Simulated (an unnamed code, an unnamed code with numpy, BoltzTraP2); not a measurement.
## CdCl2: Seebeck coefficient, 600 K against p-type doping, fitted and tested on a withheld row

System: CdCl2, 1 Cd and 2 Cl in the cell. Cell as run: a = 3.986, b = 3.986, c = 5.658 Å, angles 90.0, 90.0, 90.0°, 3 atoms. From the study “CdCl2: band edges, effective masses and transport”.

Method: DFT PBEsol, scalar-relativistic, plane waves, PAW (unnamed code). Settings shared by all rows: cutoff 420 eV. Semilocal functionals usually give gaps that are too small, and light masses that are too light along with them. Spin–orbit coupling is left out, which can shift and split bands of the heavier elements.

Boltzmann transport in rigid bands with a constant relaxation time, without phonon drag. Mean of the diagonal.

Results; the value marked ? is withheld:

```tsv
p-type doping (cm⁻³)	Seebeck coefficient, 600 K (μV/K)
1.000e17	1014.0
1.000e18	815.6
3.000e18	?
1.000e19	617.3
3.000e19	522.9
1.000e20	420.0
3.000e20	327.7
1.000e21	231.0
```

Q: Fit the rows given and predict the Seebeck coefficient, 600 K at p-type doping = 3.000e18 cm⁻³.

**Law.** For a non-degenerate semiconductor the Seebeck coefficient moves by (k/e) ln 10 = 198 μV/K for each decade of carriers, a straight line in log10 n. Only rows with |S| over 200 μV/K (a picked bound, near the onset of degeneracy) and past any maximum of |S| are used. In symbols, S = c0 + c1 log10 n, with Seebeck coefficient, 600 K in μV/K.

**Fit.** Least squares on 7 rows: the means are 19.2791 for log10 n and 564.071 for the value; the sums about the means are Sxx = 11.8636 and Sxy = -2330.36. So c1 = Sxy/Sxx = -196.429 and c0 = 564.071 − c1 × 19.2791 = 4351.06.

```tsv
p-type doping (cm⁻³)	log10 n	computed	fit	computed − fit
1.000e17	17	1014.0	1011.77	2.23
1.000e18	18	815.6	815.34	0.26
1.000e19	19	617.3	618.91	-1.61
3.000e19	19.477	522.9	525.21	-2.31
1.000e20	20	420.0	422.48	-2.48
3.000e20	20.477	327.7	328.78	-1.08
1.000e21	21	231.0	226.05	4.95
```

The slope is -196 μV/K a decade, 99 % of the non-degenerate 198.

**Prediction.** At p-type doping = 3.000e18 cm⁻³, log10 n = 18.477, so the law predicts 721.64 μV/K. The computed value is 721.0 μV/K, 0.64 below the prediction (0.1 % of it). The row lies between fitted rows, so this is an interpolation. The miss is smaller than the rms residual of the fit, 2.53.

Wall times in the study that this comes from, which may hold more runs than are used here (unnamed code, PBEsol, CdCl2, 3 atoms, cutoff 420 eV), all on 2 threads of Intel Xeon Platinum 8259CL at 2.50GHz (Skylake/Cascade Lake), shared host:

| run | k-mesh | dense mesh | runs | wall time |
| --- | --- | --- | --- | --- |
| SCF | 4×4×4 | – | 1 | 2.5 s |
| cell relaxation | 6×6×6 | – | 2 | 40 to 80 s each |
| SCF, dense-mesh levels and bands, from a saved state | 6×6×6 | 10×10×6 | 1 | 26 s |
| SCF and states at listed k-points, from a saved state | 6×6×6 | – | 1 | 14 s |

[Launcher and loader lines and one remark on files are left out of these logs.]

[Logs are printed without paths, hosts, clocks, repeated set-up lines and the standing remarks that a program may print on its own settings, such as how far it seeks lower states.]

[Hosts, paths, dates, database ids (printed as entryN), source tags and the programs' standing remarks are cut or masked in the printed files.]
